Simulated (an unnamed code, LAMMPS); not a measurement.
**Which site? a vacancy of Si in amorphous SiO1.7 (154 atoms)**

Aim: make a vacancy of Si at several sites of amorphous SiO1.7 (154 atoms), relax each, and compare their energies.

Program: the unnamed code. Level of theory: Kohn-Sham DFT, r2SCAN, PAW (set soft_1), plane waves. Results are calculated unless marked as measured.

## (1) Set-up

The cell holds 154 atoms: 57 Si and 97 O. Its edges and angles: a = 13.312 Å, b = 13.312 Å, c = 13.312 Å, α = 90.0°, β = 90.0°, γ = 90.0°. 154 atoms (57 Si, 97 O) placed at random at 2.22 g/cm³, melted at 5000 K for 10 ps at fixed volume with the Tersoff Si-O potential (Munetoh et al., Comput. Mater. Sci. 39, 334 (2007)). Quenched from 5000 K to 100 K at 10 K/ps and fixed volume, held 5 ps.

Limits known from the start: The quench rate of 10 K/ps is many orders above laboratory rates, so the cell is likely richer in defects and strain than a real sample. The network of bonds at the start is that of the classical potential that made the cell, and needn't be the one that DFT or experiment would give. Only the Γ point is sampled, in a cell whose shortest periodic width is 13 Å.

## (2) Single point at the start

The forces at the start show how far the geometry lies from a minimum of this functional.

File input.yaml:

```yaml
crystal:
  lattice:
    - [13.3125, 0.0, 0.0]
    - [0.0, 13.3125, 0.0]
    - [0.0, 0.0, 13.3125]
  atoms:
    - { symbol: Si, position: [0.4721, 0.7075, 0.69786] }
    - { symbol: Si, position: [0.06875, 0.08483, 0.38641] }
    - { symbol: Si, position: [0.40428, 0.01275, 0.56107] }
    - { symbol: Si, position: [0.67565, 0.81718, 0.64343] }
    - { symbol: Si, position: [0.90894, 0.05138, 0.67224] }
    - { symbol: Si, position: [0.36188, 0.86367, 0.32726] }
    - { symbol: Si, position: [0.99796, 0.78395, 0.16944] }
    - { symbol: Si, position: [0.3412, 0.50596, 0.59984] }
    - { symbol: Si, position: [0.74011, 0.42398, 0.54862] }
    - { symbol: Si, position: [0.12438, 0.85234, 0.3707] }
    - { symbol: Si, position: [0.44767, 0.66184, 0.27649] }
    - { symbol: Si, position: [0.51896, 0.11392, 0.03883] }
    - { symbol: Si, position: [0.1518, 0.68225, 0.75749] }
    - { symbol: Si, position: [0.33714, 0.79655, 0.12884] }
    - { symbol: Si, position: [0.03277, 0.11566, 0.95976] }
    - { symbol: Si, position: [0.09338, 0.17566, 0.60693] }
    - { symbol: Si, position: [0.64038, 0.12629, 0.73668] }
    - { symbol: Si, position: [0.82332, 0.60768, 0.87156] }
    - { symbol: Si, position: [0.54717, 0.37302, 0.41019] }
    - { symbol: Si, position: [0.59817, 0.33468, 0.01226] }
    - { symbol: Si, position: [0.02554, 0.7067, 0.54778] }
    - { symbol: Si, position: [0.8211, 0.62955, 0.63674] }
    - { symbol: Si, position: [0.83133, 0.90646, 0.50991] }
    - { symbol: Si, position: [0.01421, 0.17719, 0.19234] }
    - { symbol: Si, position: [0.76165, 0.94321, 0.81725] }
    - { symbol: Si, position: [0.32154, 0.03827, 0.11625] }
    - { symbol: Si, position: [0.82351, 0.41745, 0.00845] }
    - { symbol: Si, position: [0.2827, 0.23267, 0.74998] }
    - { symbol: Si, position: [0.89319, 0.71554, 0.37613] }
    - { symbol: Si, position: [0.47982, 0.44904, 0.18548] }
    - { symbol: Si, position: [0.8976, 0.91537, 0.99794] }
    - { symbol: Si, position: [0.16398, 0.64087, 0.10624] }
    [... 116 atom lines left out ...]
    - { symbol: O, position: [0.37494, 0.26224, 0.67146] }
    - { symbol: O, position: [0.5576, 0.776, 0.63428] }
    - { symbol: O, position: [0.25679, 0.11308, 0.19553] }
    - { symbol: O, position: [0.91265, 0.70031, 0.59821] }
    - { symbol: O, position: [0.73365, 0.68856, 0.89265] }
    - { symbol: O, position: [0.8061, 0.3666, 0.28444] }
kpoints:
  mp_grid: { grid: [1, 1, 1] }
hamiltonian:
  xc: r2scan
  pseudopotentials: { kind: paw, paw: { folder: soft_1 } }
scf:
  occupations: { method: fermi_dirac, width: 0.05 }
output:
  forces: true
```

Launch:

```
$ dft run input.yaml --threads 4 --pin off --max-ram 15872MiB --backend cpu --events-out ev --progress --plain --runs-dir out
```

Numbers of over 12 decimals in the logs are rounded to 6 here.

Log:

```text
[...]
Pseudopotentials: kind: paw
Pseudopotential: Si, paw, valence charge 4, recommended cutoff 500 eV (meta_gga), soft_1/Si.paw
Pseudopotential: O, paw, valence charge 6, recommended cutoff 500 eV (meta_gga), soft_1/O.paw
[...]
Crystal: 154 atoms, lattice volume = 2359.277 Å³
Basis set: ecut = 500 eV, 60005 PW (Γ), exchange–correlation on 400×400×400 points (64 copies of the dense FFT grid, shifted against one another)
Bands: 559, of which v1, the nominal top of the filled ones, is band 405 counted from 1 (404 counted from 0)
Symmetry: 1 space group operations
Space group: P1 (ITA 1), of the structure as read, at distance tolerance 1.3e-4 Å
k-points: 1
[...]
Initial density: superposition of atomic densities (chi_scale 0.1, normalization cell, long waves kept (reshape's long-wave potential 0.57 eV rms))
Initial wavefunctions: pseudopotential atomic-orbital guess
[...]
SCF iter   1: F=—  HF=-91732.011366 eV  |F-HF|=—  |Δ(HF+E_count)|=         —  Δρ=1.06e-1  dr2=3.15e2  dr2_τ=2.83e1  ethr=3.10e-3  ⟨swp⟩=7.0  Hψ=2536  notcnv=0  defer=112
preconditioner: auto → LDOS  [insulator: Δε(μ)=0.219 eV  Ē_g=13.386 eV  σ=0.050 eV  W_gap=0.80  n_scr=460 (ndim 8)  ℏωp=19.0 eV  f_vac=0.139  D(μ)=7.74/eV (n_scr^D=18)  ε∞_Penn≈3.0  β→1.0]
SCF iter   2: F=—  HF=-91827.886207 eV  |F-HF|=—  |Δ(HF+E_count)|=    9.59e1  Δρ=1.60e-1  dr2=7.94e2  dr2_τ=3.67e1  ethr=3.10e-3  ⟨swp⟩=8.0  Hψ=1922  notcnv=0  defer=129  recentre
SCF iter   3: F=—  HF=-91674.921792 eV  |F-HF|=—  |Δ(HF+E_count)|=    1.53e2  Δρ=2.58e-2  dr2=3.20e1  dr2_τ=5.10e-1  ethr=3.10e-3  ⟨swp⟩=4.0  Hψ=1422  notcnv=0  defer=129
SCF iter   4: F=—  HF=-91671.689073 eV  |F-HF|=—  |Δ(HF+E_count)|=    3.23e0  Δρ=8.21e-3  dr2=2.90e0  dr2_τ=9.14e-2  ethr=3.10e-3  ⟨swp⟩=4.0  Hψ=904  notcnv=0  defer=41
automatic band count: iteration 4 solves 469 bands in place of 559: the levels show a gap, and the empty bands left out lie too high to hold charge; the band table lists the bands solved (type scf.n_extra_bands for more)
SCF iter   5: F=—  HF=-91671.612342 eV  |F-HF|=—  |Δ(HF+E_count)|=   7.67e-2  Δρ=3.04e-3  dr2=5.70e-1  dr2_τ=1.23e-2  ethr=3.58e-4  ⟨swp⟩=8.0  Hψ=1822  notcnv=0  defer=125
automatic band count: iteration 5 solves 559 bands in place of 469: the levels no longer show a gap clear of their residuals, so the SCF keeps every band
SCF iter   6: F=—  HF=-91671.623148 eV  |F-HF|=—  |Δ(HF+E_count)|=   1.08e-2  Δρ=2.26e-3  dr2=3.17e-1  dr2_τ=3.27e-3  ethr=7.04e-5  ⟨swp⟩=2.0  Hψ=680  notcnv=0  defer=125
SCF iter   7: F=—  HF=-91671.610070 eV  |F-HF|=—  |Δ(HF+E_count)|=   1.31e-2  Δρ=1.30e-3  dr2=9.35e-2  dr2_τ=1.16e-3  ethr=3.91e-5  ⟨swp⟩=2.0  Hψ=448  notcnv=0  defer=125
[...]
SCF iter  18: F=—  HF=-91671.600340 eV  |F-HF|=—  |Δ(HF+E_count)|=   3.65e-8  Δρ=1.89e-6  dr2=1.97e-7  dr2_τ=2.09e-9  ethr=7.61e-11  ⟨swp⟩=2.0  Hψ=452  notcnv=0  defer=125
SCF iter  19: F=-91671.600340 eV  HF=-91671.600340 eV  |F-HF|=3.56e-8  |Δ(HF+E_count)|=   5.92e-9  Δρ=1.20e-6  dr2=7.47e-8  dr2_τ=1.05e-9  ethr=1.23e-11  ⟨swp⟩=4.0  Hψ=1655  notcnv=0
SCF 1 converged in 19 iterations: F = -91671.600340 eV  dr2 = 7.47e-8
[...]
SCF converged after 19 iterations
Free energy (F): -91671.600340 eV
Harris-Foulkes:  -91671.600340 eV  (|F-HF|=3.56e-8)
Internal energy: -91671.385695 eV  (E = F + TS)
E sigma→0 (E₀):  -91671.493018 eV
Entropy (-TS):   -0.214645 eV (-1.394 meV/atom)
Fermi energy:    6.423308 eV
--- Per-component energies (eV) ---
[...]
Σ components = -91671.600340   (vs F -91671.600340, Δ=0.00e0)
--- Forces (eV/Å), atoms counted from 1 ---
  atom   1  Si    -0.17350636     2.31043466    -0.02961807
  atom   2  Si    -0.49248398    -2.07722932     2.06982110
  atom   3  Si    -1.20331836    -0.14667758    -0.20779085
  atom   4  Si    -2.26157621    -4.32982759    -0.30669425
[...]
atom 154  O      0.16017435    -0.07990793     0.37778466
  max |Σ_I F_I| component: 6.45e-5 eV/Å
```

The job ended after 67 s (4 threads of Intel Xeon 6975P-C (Granite Rapids), shared host; peak memory 6.8 GiB; 4.3 min of CPU time).

The r.m.s. force at the start is 1.4 eV/Å.

## (3) Relaxation

With the cell held, the atoms are moved downhill towards a nearby minimum.

File input.yaml:

```yaml
crystal:
  lattice:
    - [13.3125, 0.0, 0.0]
    - [0.0, 13.3125, 0.0]
    - [0.0, 0.0, 13.3125]
  atoms:
    [... the 154 atom lines of step 2 ...]
kpoints:
  mp_grid: { grid: [1, 1, 1] }
hamiltonian:
  xc: r2scan
  pseudopotentials: { kind: paw, paw: { folder: soft_1 } }
scf:
  occupations: { method: fermi_dirac, width: 0.05 }
output:
  forces: true
relax:
  f_tol: 0.05
  max_steps: 120
```

Log:

```text
[...]
Crystal: 154 atoms, lattice volume = 2359.277 Å³
Basis set: ecut = 500 eV, 60005 PW (Γ), exchange–correlation on 400×400×400 points (64 copies of the dense FFT grid, shifted against one another)
Bands: 559, of which v1, the nominal top of the filled ones, is band 405 counted from 1 (404 counted from 0)
Symmetry: 1 space group operations
[...]
k-points: 1
[...]
SCF iter   1: F=—  HF=-91732.011366 eV  |F-HF|=—  |Δ(HF+E_count)|=         —  Δρ=1.06e-1  dr2=3.15e2  dr2_τ=2.83e1  ethr=3.10e-3  ⟨swp⟩=7.0  Hψ=2536  notcnv=0  defer=112
[...]
SCF iter   7: F=—  HF=-91671.610067 eV  |F-HF|=—  |Δ(HF+E_count)|=   1.31e-2  Δρ=1.30e-3  dr2=9.35e-2  dr2_τ=1.16e-3  ethr=3.91e-5  ⟨swp⟩=2.0  Hψ=448  notcnv=0  defer=125
[...]
SCF iter  13: F=—  HF=-91671.600343 eV  |F-HF|=—  |Δ(HF+E_count)|=   8.65e-6  Δρ=3.93e-5  dr2=8.67e-5  dr2_τ=1.10e-6  ethr=4.12e-8  ⟨swp⟩=2.0  Hψ=640  notcnv=0  defer=125
SCF iter  14: F=-91671.600326 eV  HF=-91671.600341 eV  |F-HF|=1.44e-5  |Δ(HF+E_count)|=   2.16e-6  Δρ=1.94e-5  dr2=2.33e-5  dr2_τ=3.45e-7  ethr=7.72e-9  ⟨swp⟩=4.0  Hψ=1578  notcnv=0
SCF 1 converged in 14 iterations: F = -91671.600326 eV  dr2 = 2.33e-5
[...]
relax step   1: F+E_penalty+E_count = -91671.60032642 eV  Δ(F+E_penalty+E_count) = +0.000e0 eV  max|allowed force component| = 7.014e0 eV/Å  Δτ_max = 0.0000 Å  (14 SCF iters, dr2 threshold 6.25e-5 eV, accepted)
[... from here on, the SCF cycles and remarks between the steps are left out ...]
relax step   2: F+E_penalty+E_count = -91682.63289228 eV  Δ(F+E_penalty+E_count) = -1.103e1 eV  max|allowed force component| = 5.259e0 eV/Å  Δτ_max = 0.1947 Å  (10 SCF iters, dr2 threshold 1.00e-4 eV, accepted)
relax step   3: F+E_penalty+E_count = -91692.51134550 eV  Δ(F+E_penalty+E_count) = -9.878e0 eV  max|allowed force component| = 4.109e0 eV/Å  Δτ_max = 0.1937 Å  (9 SCF iters, dr2 threshold 1.00e-4 eV, accepted)
relax step   4: F+E_penalty+E_count = -91697.49960198 eV  Δ(F+E_penalty+E_count) = -4.988e0 eV  max|allowed force component| = 3.123e0 eV/Å  Δτ_max = 0.1958 Å  (8 SCF iters, dr2 threshold 1.00e-4 eV, accepted)
relax step   5: F+E_penalty+E_count = -91701.50773010 eV  Δ(F+E_penalty+E_count) = -4.008e0 eV  max|allowed force component| = 2.943e0 eV/Å  Δτ_max = 0.1989 Å  (8 SCF iters, dr2 threshold 1.00e-4 eV, accepted)
relax step   6: F+E_penalty+E_count = -91704.01250450 eV  Δ(F+E_penalty+E_count) = -2.505e0 eV  max|allowed force component| = 1.493e0 eV/Å  Δτ_max = 0.1966 Å  (8 SCF iters, dr2 threshold 1.00e-4 eV, accepted)
relax step   7: F+E_penalty+E_count = -91706.48923814 eV  Δ(F+E_penalty+E_count) = -2.477e0 eV  max|allowed force component| = 1.280e0 eV/Å  Δτ_max = 0.1966 Å  (8 SCF iters, dr2 threshold 1.00e-4 eV, accepted)
relax step   8: F+E_penalty+E_count = -91709.32080173 eV  Δ(F+E_penalty+E_count) = -2.832e0 eV  max|allowed force component| = 2.636e0 eV/Å  Δτ_max = 0.1935 Å  (8 SCF iters, dr2 threshold 1.00e-4 eV, accepted)
relax step   9: F+E_penalty+E_count = -91711.87503865 eV  Δ(F+E_penalty+E_count) = -2.554e0 eV  max|allowed force component| = 2.451e0 eV/Å  Δτ_max = 0.1998 Å  (7 SCF iters, dr2 threshold 1.00e-4 eV, accepted)
relax step  10: F+E_penalty+E_count = -91713.95104826 eV  Δ(F+E_penalty+E_count) = -2.076e0 eV  max|allowed force component| = 1.218e0 eV/Å  Δτ_max = 0.1992 Å  (7 SCF iters, dr2 threshold 1.00e-4 eV, accepted)
relax step  11: F+E_penalty+E_count = -91715.18629500 eV  Δ(F+E_penalty+E_count) = -1.235e0 eV  max|allowed force component| = 2.376e0 eV/Å  Δτ_max = 0.1979 Å  (7 SCF iters, dr2 threshold 1.00e-4 eV, accepted)
relax step  12: F+E_penalty+E_count = -91716.14401801 eV  Δ(F+E_penalty+E_count) = -9.577e-1 eV  max|allowed force component| = 1.421e0 eV/Å  Δτ_max = 0.2000 Å  (7 SCF iters, dr2 threshold 1.00e-4 eV, accepted)
relax step  13: F+E_penalty+E_count = -91716.76990851 eV  Δ(F+E_penalty+E_count) = -6.259e-1 eV  max|allowed force component| = 7.961e-1 eV/Å  Δτ_max = 0.1960 Å  (7 SCF iters, dr2 threshold 1.00e-4 eV, accepted)
relax step  14: F+E_penalty+E_count = -91717.45554779 eV  Δ(F+E_penalty+E_count) = -6.856e-1 eV  max|allowed force component| = 7.947e-1 eV/Å  Δτ_max = 0.2000 Å  (7 SCF iters, dr2 threshold 1.00e-4 eV, accepted)
relax step  15: F+E_penalty+E_count = -91717.96765111 eV  Δ(F+E_penalty+E_count) = -5.121e-1 eV  max|allowed force component| = 5.444e-1 eV/Å  Δτ_max = 0.1968 Å  (8 SCF iters, dr2 threshold 1.00e-4 eV, accepted)
relax step  16: F+E_penalty+E_count = -91718.39963039 eV  Δ(F+E_penalty+E_count) = -4.320e-1 eV  max|allowed force component| = 6.921e-1 eV/Å  Δτ_max = 0.1967 Å  (9 SCF iters, dr2 threshold 1.00e-4 eV, accepted)
relax step  17: F+E_penalty+E_count = -91718.75221909 eV  Δ(F+E_penalty+E_count) = -3.526e-1 eV  max|allowed force component| = 4.475e-1 eV/Å  Δτ_max = 0.1950 Å  (11 SCF iters, dr2 threshold 1.00e-4 eV, accepted)
relax step  18: F+E_penalty+E_count = -91719.05425933 eV  Δ(F+E_penalty+E_count) = -3.020e-1 eV  max|allowed force component| = 3.349e-1 eV/Å  Δτ_max = 0.1957 Å  (11 SCF iters, dr2 threshold 8.37e-5 eV, accepted)
relax step  19: F+E_penalty+E_count = -91719.28684149 eV  Δ(F+E_penalty+E_count) = -2.326e-1 eV  max|allowed force component| = 4.976e-1 eV/Å  Δτ_max = 0.1993 Å  (11 SCF iters, dr2 threshold 4.69e-5 eV, accepted)
relax step  20: F+E_penalty+E_count = -91719.45636571 eV  Δ(F+E_penalty+E_count) = -1.695e-1 eV  max|allowed force component| = 3.650e-1 eV/Å  Δτ_max = 0.1947 Å  (9 SCF iters, dr2 threshold 1.00e-4 eV, accepted)
relax step  21: F+E_penalty+E_count = -91719.58965782 eV  Δ(F+E_penalty+E_count) = -1.333e-1 eV  max|allowed force component| = 2.451e-1 eV/Å  Δτ_max = 0.0968 Å  (10 SCF iters, dr2 threshold 7.17e-5 eV, accepted)
relax step  22: F+E_penalty+E_count = -91719.69085805 eV  Δ(F+E_penalty+E_count) = -1.012e-1 eV  max|allowed force component| = 2.179e-1 eV/Å  Δτ_max = 0.1068 Å  (12 SCF iters, dr2 threshold 2.71e-5 eV, accepted)
relax step  23: F+E_penalty+E_count = -91719.74219695 eV  Δ(F+E_penalty+E_count) = -5.134e-2 eV  max|allowed force component| = 1.521e-1 eV/Å  Δτ_max = 0.0865 Å  (11 SCF iters, dr2 threshold 2.14e-5 eV, accepted)
relax step  24: F+E_penalty+E_count = -91719.77640899 eV  Δ(F+E_penalty+E_count) = -3.421e-2 eV  max|allowed force component| = 2.226e-1 eV/Å  Δτ_max = 0.0394 Å  (12 SCF iters, dr2 threshold 1.13e-5 eV, accepted)
relax step  25: F+E_penalty+E_count = -91719.80314654 eV  Δ(F+E_penalty+E_count) = -2.674e-2 eV  max|allowed force component| = 1.492e-1 eV/Å  Δτ_max = 0.0503 Å  (8 SCF iters, dr2 threshold 2.41e-5 eV, accepted)
relax step  26: F+E_penalty+E_count = -91719.82491124 eV  Δ(F+E_penalty+E_count) = -2.176e-2 eV  max|allowed force component| = 1.592e-1 eV/Å  Δτ_max = 0.0571 Å  (10 SCF iters, dr2 threshold 1.00e-5 eV, accepted)
relax step  27: F+E_penalty+E_count = -91719.84083785 eV  Δ(F+E_penalty+E_count) = -1.593e-2 eV  max|allowed force component| = 1.374e-1 eV/Å  Δτ_max = 0.0444 Å  (11 SCF iters, dr2 threshold 1.14e-5 eV, accepted)
relax step  28: F+E_penalty+E_count = -91719.85453082 eV  Δ(F+E_penalty+E_count) = -1.369e-2 eV  max|allowed force component| = 1.192e-1 eV/Å  Δτ_max = 0.0298 Å  (11 SCF iters, dr2 threshold 1.41e-5 eV, accepted)
relax step  29: F+E_penalty+E_count = -91719.86915047 eV  Δ(F+E_penalty+E_count) = -1.462e-2 eV  max|allowed force component| = 1.068e-1 eV/Å  Δτ_max = 0.0541 Å  (12 SCF iters, dr2 threshold 1.06e-5 eV, accepted)
relax step  30: F+E_penalty+E_count = -91719.88117116 eV  Δ(F+E_penalty+E_count) = -1.202e-2 eV  max|allowed force component| = 7.882e-2 eV/Å  Δτ_max = 0.0627 Å  (11 SCF iters, dr2 threshold 8.59e-6 eV, accepted)
relax step  31: F+E_penalty+E_count = -91719.88895704 eV  Δ(F+E_penalty+E_count) = -7.786e-3 eV  max|allowed force component| = 1.135e-1 eV/Å  Δτ_max = 0.0791 Å  (14 SCF iters, dr2 threshold 3.38e-6 eV, accepted)
relax step  32: F+E_penalty+E_count = -91719.89380733 eV  Δ(F+E_penalty+E_count) = -4.850e-3 eV  max|allowed force component| = 7.788e-2 eV/Å  Δτ_max = 0.0135 Å  (8 SCF iters, dr2 threshold 7.01e-6 eV, accepted)
relax step  33: F+E_penalty+E_count = -91719.89673790 eV  Δ(F+E_penalty+E_count) = -2.931e-3 eV  max|allowed force component| = 3.489e-2 eV/Å  Δτ_max = 0.0092 Å  (9 SCF iters, dr2 threshold 2.86e-6 eV, accepted)
relax step  34: F+E_penalty+E_count = -91719.89673869 eV  Δ(F+E_penalty+E_count) = -7.894e-7 eV  max|allowed force component| = 3.496e-2 eV/Å  Δτ_max = 0.0000 Å  (6 SCF iters, accepted)
[...]
SCF iter   2: F=-91719.896739 eV  HF=-91719.896739 eV  |F-HF|=6.11e-8  |Δ(HF+E_count)|=   9.52e-9  Δρ=1.64e-6  dr2=7.69e-8  dr2_τ=3.35e-9  ethr=6.80e-12  ⟨swp⟩=5.0  Hψ=1869  notcnv=0
SCF 35 converged in 2 iterations: F = -91719.896739 eV  dr2 = 7.69e-8
SCF converged after 2 iterations
Free energy (F): -91719.896739 eV
[...]
Internal energy: -91719.752739 eV  (E = F + TS)
E sigma→0 (E₀):  -91719.824739 eV
Entropy (-TS):   -0.144000 eV (-0.935 meV/atom)
Fermi energy:    4.941508 eV
[...]
Σ components = -91719.896739   (vs F -91719.896739, Δ=0.00e0)
--- Forces (eV/Å), atoms counted from 1 ---
  atom   1  Si     0.00281858    -0.01259051     0.00687248
  atom   2  Si    -0.01764116     0.01273728    -0.00253750
  atom   3  Si     0.00041994     0.00441773     0.00638273
  atom   4  Si    -0.00360545    -0.02085960    -0.00231175
[...]
atom 154  O      0.00131246    -0.00828557    -0.00570766
  max |Σ_I F_I| component: 7.60e-5 eV/Å
--- Relaxed structure (34 steps of the walk, 34 accepted, 0 SCFs on fresh bases) ---
  F+E_penalty+E_count = -91719.89673869 eV   max|allowed force component| = 3.496e-2 eV/Å
  atoms:
    - { symbol: Si, position: [0.458411, 0.694798, 0.698949] }
    - { symbol: Si, position: [0.063153, 0.066894, 0.378738] }
    - { symbol: Si, position: [0.385938, -0.029394, 0.547124] }
    - { symbol: Si, position: [0.643383, 0.797487, 0.637197] }
[...]
- { symbol: O, position: [0.805344, 0.376519, 0.271469] }
```

It took 21 min on 4 threads; peak memory 6.8 GiB.

The relaxation converged after 34 steps, 48.3 eV below its start, with a largest force component of 0.035 eV/Å.

(Continued in part 2 of 3.)

[Logs are printed without paths, hosts, clocks, repeated set-up lines and the standing remarks that a program may print on its own settings, such as how far it seeks lower states.]

[Hosts, paths, dates, database ids (printed as entryN), source tags and the programs' standing remarks are cut or masked in the printed files.]
